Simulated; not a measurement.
# WC (Qusongite, P-6m2): cost and accuracy of phonon frequencies

Wanted: the same phonon run on WC (Qusongite, P-6m2) at several levels of theory.

Calculated with an electronic-structure code; DFT PBEsol, scalar-relativistic, plane waves, PAW, in the first sound run; inputs show where later runs differ.

### 1. Set-up

Symmetry: P-6m2, No. 187, hexagonal system. The conventional cell has a = 2.907 Å, b = 2.907 Å, c = 2.837 Å, α = 90.00°, β = 90.00°, γ = 120.00°. Nearest to W lie 6 C at 2.20 Å. C has 6 W at 2.20 Å nearest. Farther neighbours are not listed.

### 2. Bringing the structure to rest

Harmonic phonons are second derivatives at a point where the forces vanish, and they are wanted at zero stress, so atoms and cell are relaxed first.

Contents of input.yaml:

```yaml
crystal:
  lattice:
    - [2.9065, 0.0, 0.0]
    - [-1.45325, 2.5171028361, 0.0]
    - [0.0, 0.0, 2.8366]
  atoms:
    - { symbol: W, position: [0.0, 0.0, 0.0] }
    - { symbol: C, position: [0.6666666667, 0.3333333333, 0.5] }
kpoints:
  mp_grid: { grid: [18, 18, 14] }
hamiltonian:
  xc: pbesol
scf:
  occupations: { method: gaussian, width: 0.1 }
output:
  forces: true
  stress: true
  eigenvalues: true
relax:
  adjacent_minimum: "off"
  f_tol: 0.005
  max_steps: 80
  cell: { stress_tol: 0.05 }
```

Started as:

```
$ dft run input.yaml --threads 4 --pin off --max-ram 16384MiB --backend cpu --events-out ev --progress --plain --runs-dir out
```

Numbers of over 12 decimals in the logs are rounded to 6 here.

The log of the run:

```text
Engine: dft, aarch64-unknown-linux-gnu
Pseudopotentials: kind: paw
Pseudopotential: W, paw, valence charge 14, recommended cutoff 420 eV (normal), W.paw
Pseudopotential: C, paw, valence charge 4, recommended cutoff 420 eV (normal), C.paw
Functional definition: PBEsol
  exchange = pbesol_x
  correlation = pbesol_c
Crystal: 2 atoms, lattice volume = 20.752 Å³
Basis set: ecut = 420 eV, 405 PW (Γ), exchange–correlation on 40×40×40 points (8 copies of the dense FFT grid, shifted against one another)
Bands: 13, of which v1, the nominal top of the filled ones, is band 9 counted from 1 (8 counted from 0)
Symmetry: 12 space group operations
Space group: P-6m2 (ITA 187), of the structure as read, at distance tolerance 2.7e-5 Å
k-points: 296 of 4536 (time reversal used)
Non-local potential: W, projectors of the file, l = 0: 3, l = 1: 2, l = 2: 2, l = 3: 1
Non-local potential: C, projectors of the file, l = 0: 2, l = 1: 2, l = 2: 1
PAW form: soft (Blöchl's): semilocal exchange-correlation on the pseudo side does not see the compensation charge
PAW frozen core: W, regenerated for the run's functional, and the local potential with it (the file was generated under x = pbe(κ = 0.804, μ = 0.219515), c = pbe(β = 0.066725))
PAW frozen core: C, regenerated for the run's functional, and the local potential with it (the file was generated under x = pbe(κ = 0.804, μ = 0.219515), c = pbe(β = 0.066725))
PAW one-centre angular grid: W, 590 points (default); XC on 64 Gauss nodes
PAW one-centre angular grid: C, 110 points (default); XC on 64 Gauss nodes
Initial density: superposition of atomic densities (neutral atoms: chi_scale 0, normalization atom), corrected by the library's trained network
Initial wavefunctions: pseudopotential atomic-orbital guess
Functional: x = pbesol(κ = 0.804, μ = 0.123457), c = pbesol(β = 0.046)
SCF iter   1: F=—  HF=-10503.732470 eV  |F-HF|=—  |Δ(HF+E_count)|=         —  Δρ=1.21e-2  dr2=2.54e-2  ethr=1.77e-3  ⟨swp⟩=5.2  Hψ=18763  notcnv=0
preconditioner: auto → none  [metal: Δε(μ)=0.057 eV  Ē_g=10.074 eV  σ=0.100 eV  W_gap=0.31  n_scr=8 (ndim 8)  ℏωp=25.8 eV  f_vac=0.000  D(μ)=0.26/eV (n_scr^D=0)  sad-step TF]
SCF iter   2: F=—  HF=-10503.730921 eV  |F-HF|=—  |Δ(HF+E_count)|=   1.55e-3  Δρ=7.66e-3  dr2=1.19e-2  ethr=1.41e-4  ⟨swp⟩=1.0  Hψ=6216  notcnv=0
SCF iter   3: F=—  HF=-10503.728840 eV  |F-HF|=—  |Δ(HF+E_count)|=   2.08e-3  Δρ=8.47e-4  dr2=8.64e-5  ethr=6.60e-5  ⟨swp⟩=2.1  Hψ=5061  notcnv=0
SCF iter   4: F=—  HF=-10503.728799 eV  |F-HF|=—  |Δ(HF+E_count)|=   4.07e-5  Δρ=2.30e-4  dr2=4.33e-6  ethr=4.80e-7  ⟨swp⟩=2.1  Hψ=6057  notcnv=0
SCF iter   5: F=—  HF=-10503.728800 eV  |F-HF|=—  |Δ(HF+E_count)|=   8.54e-7  Δρ=4.19e-5  dr2=1.89e-7  ethr=2.40e-8  ⟨swp⟩=1.6  Hψ=4880  notcnv=0
SCF iter   6: F=-10503.728800 eV  HF=-10503.728800 eV  |F-HF|=5.53e-9  |Δ(HF+E_count)|=   1.20e-9  Δρ=7.11e-6  dr2=8.66e-9  ethr=5.56e-10  ⟨swp⟩=6.0  Hψ=17102  notcnv=0
SCF 1 converged in 6 iterations: F = -10503.728800 eV  dr2 = 8.66e-9
  greatest PAW one-centre occupation: 1.000 electrons in one spin orbital (limit 2), on the W atom at site 0 (counted from 0), in its partial waves of l = 0
relax step   1: F+E_penalty+E_count = -10503.72879966 eV  Δ(F+E_penalty+E_count) = +0.000e0 eV  max|allowed force component| = 1.850e-16 eV/Å  Δτ_max = 0.0000 Å  P = -3.528 GPa  Ω = 20.752 Å³  (6 SCF iters, dr2 threshold 1.00e-7 eV, accepted)
Crystal: 2 atoms, lattice volume = 20.472 Å³
Initial density: handed on by an earlier stage of this run
Initial wavefunctions: those handed on with the density
iter 1 solved again at ethr=1.09e-5 eV; its pass at ethr=3.10e-3 eV (dr2=1.96e-3 eV) is discarded
SCF iter   1: F=—  HF=-10503.731122 eV  |F-HF|=—  |Δ(HF+E_count)|=         —  Δρ=2.82e-3  dr2=1.88e-3  ethr=1.09e-5  ⟨swp⟩=2.0  Hψ=22066  notcnv=0
preconditioner: auto → none  [metal: Δε(μ)=0.069 eV  Ē_g=10.237 eV  σ=0.100 eV  W_gap=0.37  n_scr=8 (ndim 8)  ℏωp=26.0 eV  f_vac=0.000  D(μ)=0.24/eV (n_scr^D=0)]
SCF iter   2: F=—  HF=-10503.730720 eV  |F-HF|=—  |Δ(HF+E_count)|=   4.02e-4  Δρ=1.09e-3  dr2=2.97e-4  ethr=1.04e-5  ⟨swp⟩=1.7  Hψ=4570  notcnv=0
SCF iter   3: F=—  HF=-10503.730652 eV  |F-HF|=—  |Δ(HF+E_count)|=   6.84e-5  Δρ=1.21e-4  dr2=2.05e-6  ethr=1.65e-6  ⟨swp⟩=2.0  Hψ=4665  notcnv=0
SCF iter   4: F=—  HF=-10503.730643 eV  |F-HF|=—  |Δ(HF+E_count)|=   8.58e-6  Δρ=2.26e-5  dr2=3.88e-8  ethr=1.14e-8  ⟨swp⟩=2.2  Hψ=5240  notcnv=0
iter 5 did not close the SCF: its close was put off for the readings that it lacked (scf_convergence_deferred on its scf_iter line)
SCF iter   5: F=-10503.730643 eV  HF=-10503.730643 eV  |F-HF|=5.28e-11  |Δ(HF+E_count)|=   1.12e-8  Δρ=2.22e-6  dr2=2.61e-10  ethr=2.15e-10  ⟨swp⟩=2.3  Hψ=5990  notcnv=0
SCF iter   6: F=-10503.730643 eV  HF=-10503.730643 eV  |F-HF|=1.82e-12  |Δ(HF+E_count)|=  1.07e-10  Δρ=3.79e-7  dr2=8.15e-12  ethr=1.45e-12  ⟨swp⟩=1.0  Hψ=10769  notcnv=0
SCF 2 converged in 6 iterations: F = -10503.730643 eV  dr2 = 8.15e-12
relax step   2: F+E_penalty+E_count = -10503.73064334 eV  Δ(F+E_penalty+E_count) = -1.844e-3 eV  max|allowed force component| = 1.665e-16 eV/Å  Δτ_max = 0.0000 Å  P = +1.969 GPa  Ω = 20.472 Å³  energy of the carried Pulay correction = +5.239e-4 eV  (6 SCF iters, dr2 threshold 2.00e-7 eV, accepted)
Crystal: 2 atoms, lattice volume = 20.574 Å³
iter 1 solved again at ethr=9.71e-7 eV; its pass at ethr=3.10e-3 eV (dr2=1.75e-4 eV) is discarded
SCF iter   1: F=—  HF=-10503.731107 eV  |F-HF|=—  |Δ(HF+E_count)|=         —  Δρ=9.20e-4  dr2=1.82e-4  ethr=9.71e-7  ⟨swp⟩=2.0  Hψ=23515  notcnv=0
preconditioner: auto → none  [metal: Δε(μ)=0.068 eV  Ē_g=10.185 eV  σ=0.100 eV  W_gap=0.37  n_scr=8 (ndim 8)  ℏωp=25.9 eV  f_vac=0.000  D(μ)=0.25/eV (n_scr^D=0)]
SCF iter   2: F=—  HF=-10503.731059 eV  |F-HF|=—  |Δ(HF+E_count)|=   4.79e-5  Δρ=3.45e-4  dr2=2.64e-5  ethr=9.71e-7  ⟨swp⟩=2.1  Hψ=4913  notcnv=0
SCF iter   3: F=—  HF=-10503.731053 eV  |F-HF|=—  |Δ(HF+E_count)|=   5.93e-6  Δρ=5.00e-5  dr2=3.97e-7  ethr=1.47e-7  ⟨swp⟩=2.2  Hψ=4825  notcnv=0
iter 4 did not close the SCF: its close was put off for the readings that it lacked (scf_convergence_deferred on its scf_iter line)
SCF iter   4: F=-10503.731053 eV  HF=-10503.731053 eV  |F-HF|=3.27e-10  |Δ(HF+E_count)|=   5.35e-8  Δρ=7.59e-6  dr2=4.65e-9  ethr=2.20e-9  ⟨swp⟩=2.2  Hψ=5274  notcnv=0
iter 5 did not close the SCF: its close was put off for the readings that it lacked (scf_convergence_deferred on its scf_iter line)
SCF iter   5: F=-10503.731053 eV  HF=-10503.731053 eV  |F-HF|=1.27e-11  |Δ(HF+E_count)|=  6.98e-10  Δρ=7.95e-7  dr2=4.95e-11  ethr=2.59e-11  ⟨swp⟩=2.4  Hψ=5819  notcnv=0
SCF iter   6: F=-10503.731053 eV  HF=-10503.731053 eV  |F-HF|=7.28e-12  |Δ(HF+E_count)|=  3.64e-12  Δρ=1.70e-7  dr2=1.42e-12  ethr=1.00e-12  ⟨swp⟩=1.0  Hψ=9879  notcnv=0
SCF 3 converged in 6 iterations: F = -10503.731053 eV  dr2 = 1.42e-12
relax step   3: F+E_penalty+E_count = -10503.73105343 eV  Δ(F+E_penalty+E_count) = -4.101e-4 eV  max|allowed force component| = 2.035e-16 eV/Å  Δτ_max = 0.0000 Å  P = +0.054 GPa  Ω = 20.574 Å³  energy of the carried Pulay correction = +3.322e-4 eV  (6 SCF iters, dr2 threshold 2.00e-7 eV, accepted)
[...]
relax step   4: F+E_penalty+E_count = -10503.73112940 eV  Δ(F+E_penalty+E_count) = -7.598e-5 eV  max|allowed force component| = 1.850e-16 eV/Å  Δτ_max = 0.0000 Å  P = -0.067 GPa  Ω = 20.576 Å³  energy of the carried Pulay correction = +3.289e-4 eV  (6 SCF iters, dr2 threshold 2.00e-7 eV, accepted)
[...]
relax step   5: F+E_penalty+E_count = -10503.73113655 eV  Δ(F+E_penalty+E_count) = -7.147e-6 eV  max|allowed force component| = 1.388e-16 eV/Å  Δτ_max = 0.0000 Å  P = -0.000 GPa  Ω = 20.573 Å³  energy of the carried Pulay correction = +3.343e-4 eV  (7 SCF iters, dr2 threshold 6.57e-8 eV, accepted)
Initial wavefunctions: pseudopotential atomic-orbital guess (no wavefunctions were taken with the density)
iter 1 solved again at ethr=7.34e-8 eV; its pass at ethr=3.10e-3 eV (dr2=1.32e-5 eV) is discarded
SCF iter   1: F=—  HF=-10503.730824 eV  |F-HF|=—  |Δ(HF+E_count)|=         —  Δρ=3.92e-5  dr2=5.74e-8  ethr=7.34e-8  ⟨swp⟩=3.1  Hψ=29738  notcnv=0
preconditioner: auto → none  [metal: Δε(μ)=0.073 eV  Ē_g=10.185 eV  σ=0.100 eV  W_gap=0.39  n_scr=8 (ndim 8)  ℏωp=25.9 eV  f_vac=0.000  D(μ)=0.25/eV (n_scr^D=0)]
SCF iter   2: F=—  HF=-10503.730817 eV  |F-HF|=—  |Δ(HF+E_count)|=   6.78e-6  Δρ=1.90e-5  dr2=9.85e-9  ethr=3.19e-10  ⟨swp⟩=2.4  Hψ=6329  notcnv=0
SCF iter   3: F=—  HF=-10503.730817 eV  |F-HF|=—  |Δ(HF+E_count)|=   8.82e-9  Δρ=2.09e-6  dr2=1.12e-10  ethr=5.47e-11  ⟨swp⟩=2.4  Hψ=6490  notcnv=0
iter 4 did not close the SCF: its close was put off for the readings that it lacked (scf_convergence_deferred on its scf_iter line)
SCF iter   4: F=-10503.730817 eV  HF=-10503.730817 eV  |F-HF|=1.82e-12  |Δ(HF+E_count)|=  1.46e-10  Δρ=1.27e-7  dr2=1.67e-12  ethr=1.00e-12  ⟨swp⟩=2.0  Hψ=5334  notcnv=0
iter 5 did not close the SCF: its close was put off for the readings that it lacked (scf_convergence_deferred on its scf_iter line)
SCF iter   5: F=-10503.730817 eV  HF=-10503.730817 eV  |F-HF|=0.00e0  |Δ(HF+E_count)|=  1.82e-12  Δρ=2.79e-8  dr2=5.50e-14  ethr=1.00e-12  ⟨swp⟩=1.0  Hψ=3848  notcnv=0
iter 6 did not close the SCF: its close was put off for the readings that it lacked (scf_convergence_deferred on its scf_iter line)
SCF iter   6: F=-10503.730817 eV  HF=-10503.730817 eV  |F-HF|=3.64e-12  |Δ(HF+E_count)|=  1.82e-12  Δρ=4.71e-9  dr2=2.60e-15  ethr=1.00e-12  ⟨swp⟩=1.0  Hψ=3848  notcnv=0
iter 7 did not close the SCF: its close was put off for the readings that it lacked (scf_convergence_deferred on its scf_iter line)
SCF iter   7: F=-10503.730817 eV  HF=-10503.730817 eV  |F-HF|=0.00e0  |Δ(HF+E_count)|=  1.82e-12  Δρ=9.38e-10  dr2=1.68e-16  ethr=1.00e-12  ⟨swp⟩=1.0  Hψ=3848  notcnv=0
SCF iter   8: F=-10503.730817 eV  HF=-10503.730817 eV  |F-HF|=0.00e0  |Δ(HF+E_count)|=  1.82e-12  Δρ=2.38e-10  dr2=8.70e-18  ethr=1.00e-12  ⟨swp⟩=2.2  Hψ=10334  notcnv=0
SCF 6 converged in 8 iterations: F = -10503.730817 eV  dr2 = 8.70e-18
relax step   6: F+E_penalty+E_count = -10503.73081725 eV  Δ(F+E_penalty+E_count) = +3.193e-4 eV  max|allowed force component| = 1.573e-16 eV/Å  Δτ_max = 0.0000 Å  P = -0.016 GPa  Ω = 20.573 Å³  stress off target by 1.68e-2 GPa  SCF on the basis re-selected at this cell (its energy is not comparable with the rows above)  (8 SCF iters)
basis re-selected at this cell: Δ(F+E_penalty+E_count) = +3.193e-4 eV, ΔP = -0.016 GPa vs the last step (what re-selecting the basis moved, of the pressure what is left beyond the Pulay correction that the steps carried, after the strain that the cell walked since its last selection, with what the two solves' SCF thresholds leave and, on support functions, any second-order correction that the steps lacked; it is no m [...]
SCF converged after 8 iterations
Free energy (F): -10503.730817 eV
Harris-Foulkes:  -10503.730817 eV  (|F-HF|=0.00e0)
Internal energy: -10503.729565 eV  (E = F + TS)
E sigma→0 (E₀):  -10503.730191 eV
Entropy (-TS):   -0.001252 eV (-0.626 meV/atom)
Fermi energy:    20.641508 eV
--- Per-component energies (eV) ---
  E_band       = -57.157054
  E_kinetic    = 542.294549
  E_local      = -660.801091  (includes V_loc(G=0)·N_el)
  E_nonlocal   = 28.147140
  E_hartree    = 233.404997
  E_xc         = -314.673717
  E_vxc        = -300.233416  (∫ρ·V_xc dr)
  E_paw        = -8530.884250  (= ΣΔE_a)
  E_vpaw       = -133.374166  (= ΣTr[D̂ρ^β])
  E_aug_tail   = -0.000064  (compensation charges beyond the density's cutoff)
  E_ewald      = -1801.460022
  E_core_change = 0.242893  (= ΣΔE_core)
  E_smearing   = -0.001252  (= −TS)
  E_closure    = -0.000000  (closes the sum)
  Σ components = -10503.730817   (vs F -10503.730817, Δ=0.00e0)
--- Forces (eV/Å), atoms counted from 1 ---
  atom   1  W     -0.00000000     0.00000000     0.00000000
  atom   2  C     -0.00000000     0.00000000    -0.00000000
  max |Σ_I F_I| component: 4.26e-16 eV/Å
--- Stress (GPa, compression-positive) ---
       -0.016832      -0.000000       0.000000
       -0.000000      -0.016832       0.000000
        0.000000       0.000000      -0.015586
  P = ⅓ Tr σ = -0.0164 GPa (-0.164 kbar)
--- Band table (eV; the first three rows and the last of 296) ---
  k-point 0: bands = [... 5 lower, 16.2621, 17.2661, 17.2661, 20.7608, 23.9046, 23.9046, 26.3320, 26.3320]
  k-point 1: bands = [... 5 lower, 16.2061, 17.3237, 17.3237, 20.7378, 23.4556, 23.4556, 26.6032, 26.6032]
  k-point 2: bands = [... 5 lower, 15.9572, 17.4908, 17.4908, 20.8144, 22.5692, 22.5692, 26.9152, 26.9152]
  k-point 295: bands = [... 5 lower, 13.3297, 15.2104, 19.0623, 19.9844, 25.1006, 27.1493, 28.3472, 29.8350]
--- Relaxed structure (5 steps of the walk, 5 accepted, 1 SCFs on fresh bases) ---
  F+E_penalty+E_count = -10503.73081725 eV   max|allowed force component| = 1.573e-16 eV/Å   (the final SCF, on the basis selected at the relaxed cell)
  cell:  # Å, volume = 20.5729 Å³
    - [2.898410, -8.981484403557229e-19, 0]
    - [-1.449205, 2.510097, 0]
    - [0, 0, 2.827780]
  atoms:
    - { symbol: W, position: [-3.700743415524895e-17, 0, 0.0] }
    - { symbol: C, position: [0.666667, 0.333333, 0.5] }
```

The job ended after 15 s (4 threads of Arm Neoverse V1, shared host; peak memory 0.42 GiB; 57 s of CPU time).

Relaxation path:

| step | energy less that of the first step (eV) | largest force component (eV/Å) | pressure (GPa) | volume (Å³) |
| --- | --- | --- | --- | --- |
| 1 | 0.0000 | 0.0000 | -3.53 | 20.75 |
| 2 | -0.0018 | 0.0000 | 1.97 | 20.47 |
| 3 | -0.0023 | 0.0000 | 0.05 | 20.57 |
| 4 | -0.0023 | 0.0000 | -0.07 | 20.58 |
| 5 | -0.0023 | 0.0000 | 0.00 | 20.57 |
| 6* | -0.0020 | 0.0000 | -0.02 | 20.57 |

Relaxation steps marked * repeat the geometry before them on a plane-wave basis chosen anew for their cell, so energy and pressure can jump there.

Forces are held to the 12 operations that the run works with; a distortion that breaks them can't arise in this run.

| conventional cell, symmetrised | before | after | change |
| --- | --- | --- | --- |
| a (Å) | 2.907 | 2.898 | -0.3 % |
| b (Å) | 2.907 | 2.898 | -0.3 % |
| c (Å) | 2.837 | 2.828 | -0.3 % |
| volume (Å³/atom) | 10.38 | 10.29 | -0.9 % |

The relaxed structure:

```xyz
2
Lattice="2.8984 0.0000 0.0000 -1.4492 2.5101 0.0000 0.0000 0.0000 2.8278" Properties=species:S:1:pos:R:3 pbc="T T T"
W     0.0000    0.0000    0.0000
C     1.4492    0.8367    1.4139
```

This step gave:

```
pressure          : -0.01642 GPa
volume per atom   : 10.29 Å³
gap on the k-mesh : 0 eV
```

In this step the volume went from 10.38 to 10.29 Å³/atom.

### 3. Relaxing to small forces for the phonons

Phonons need a cell at rest on their own settings, so the relaxation is repeated with tight tolerances on forces and stress, using the mesh and the filling of the phonon run that follows.

Contents of input.yaml:

```yaml
crystal:
  lattice:
    - [2.898410198, 0.0, 0.0]
    - [-1.449205099, 2.5100968621, 0.0]
    - [0.0, 0.0, 2.8277797076]
  atoms:
    - { symbol: W, position: [0.0, 0.0, 0.0] }
    - { symbol: C, position: [0.6666666667, 0.3333333333, 0.5] }
kpoints:
  mp_grid: { grid: [18, 18, 16] }
hamiltonian:
  xc: pbesol
scf:
  occupations: { method: methfessel_paxton, width: 0.2 }
output:
  forces: true
  stress: true
  eigenvalues: true
relax:
  adjacent_minimum: "off"
  f_tol: 0.001
  max_steps: 60
  cell: { stress_tol: 0.01 }
```

The log of the run:

```text
[...]
Crystal: 2 atoms, lattice volume = 20.573 Å³
Basis set: ecut = 420 eV, 405 PW (Γ), exchange–correlation on 40×40×40 points (8 copies of the dense FFT grid, shifted against one another)
Bands: 13, of which v1, the nominal top of the filled ones, is band 9 counted from 1 (8 counted from 0)
Symmetry: 12 space group operations
[...]
k-points: 333 of 5184 (time reversal used)
[...]
k-point 332: bands = [... 5 lower, 13.3297, 15.2106, 19.0627, 19.9841, 25.0999, 27.1489, 28.3469, 29.8346]
--- Relaxed structure (1 steps of the walk, 1 accepted, 1 SCFs on fresh bases) ---
[...]
cell:  # Å, volume = 20.5729 Å³
    - [2.898410, 0.0, 0.0]
    - [-1.449205, 2.510097, 0.0]
    - [0.0, 0.0, 2.8277797076]
  atoms:
    - { symbol: W, position: [-3.700743415524894e-17, 0.0, 0.0] }
    - { symbol: C, position: [0.666667, 0.333333, 0.5] }
[key lines of the parts left out:]
SCF converged after 5 iterations
Free energy (F): -10503.729494 eV
Fermi energy:    20.640585 eV
P = ⅓ Tr σ = -0.0036 GPa (-0.036 kbar)
```

Wall time 5.8 s (4 threads); peak memory 0.42 GiB; 22 s of CPU time.

Little changed from the start: no atom moved by 0.005 Å and no cell edge by 0.1 %.

Numbers from this step:

```yaml
pressure: -0.003576 GPa
```

The forces vanish by symmetry and the pressure is -0.004 GPa, within the tolerances set. The cell now holds 10.29 Å³/atom.

(Part 1 of 3 ends here.)

[Logs are printed without paths, hosts, clocks, repeated set-up lines and the standing remarks that a program may print on its own settings, such as how far it seeks lower states.]

[Hosts, paths, dates, database ids (printed as entryN), source tags and the programs' standing remarks are cut or masked in the printed files.]
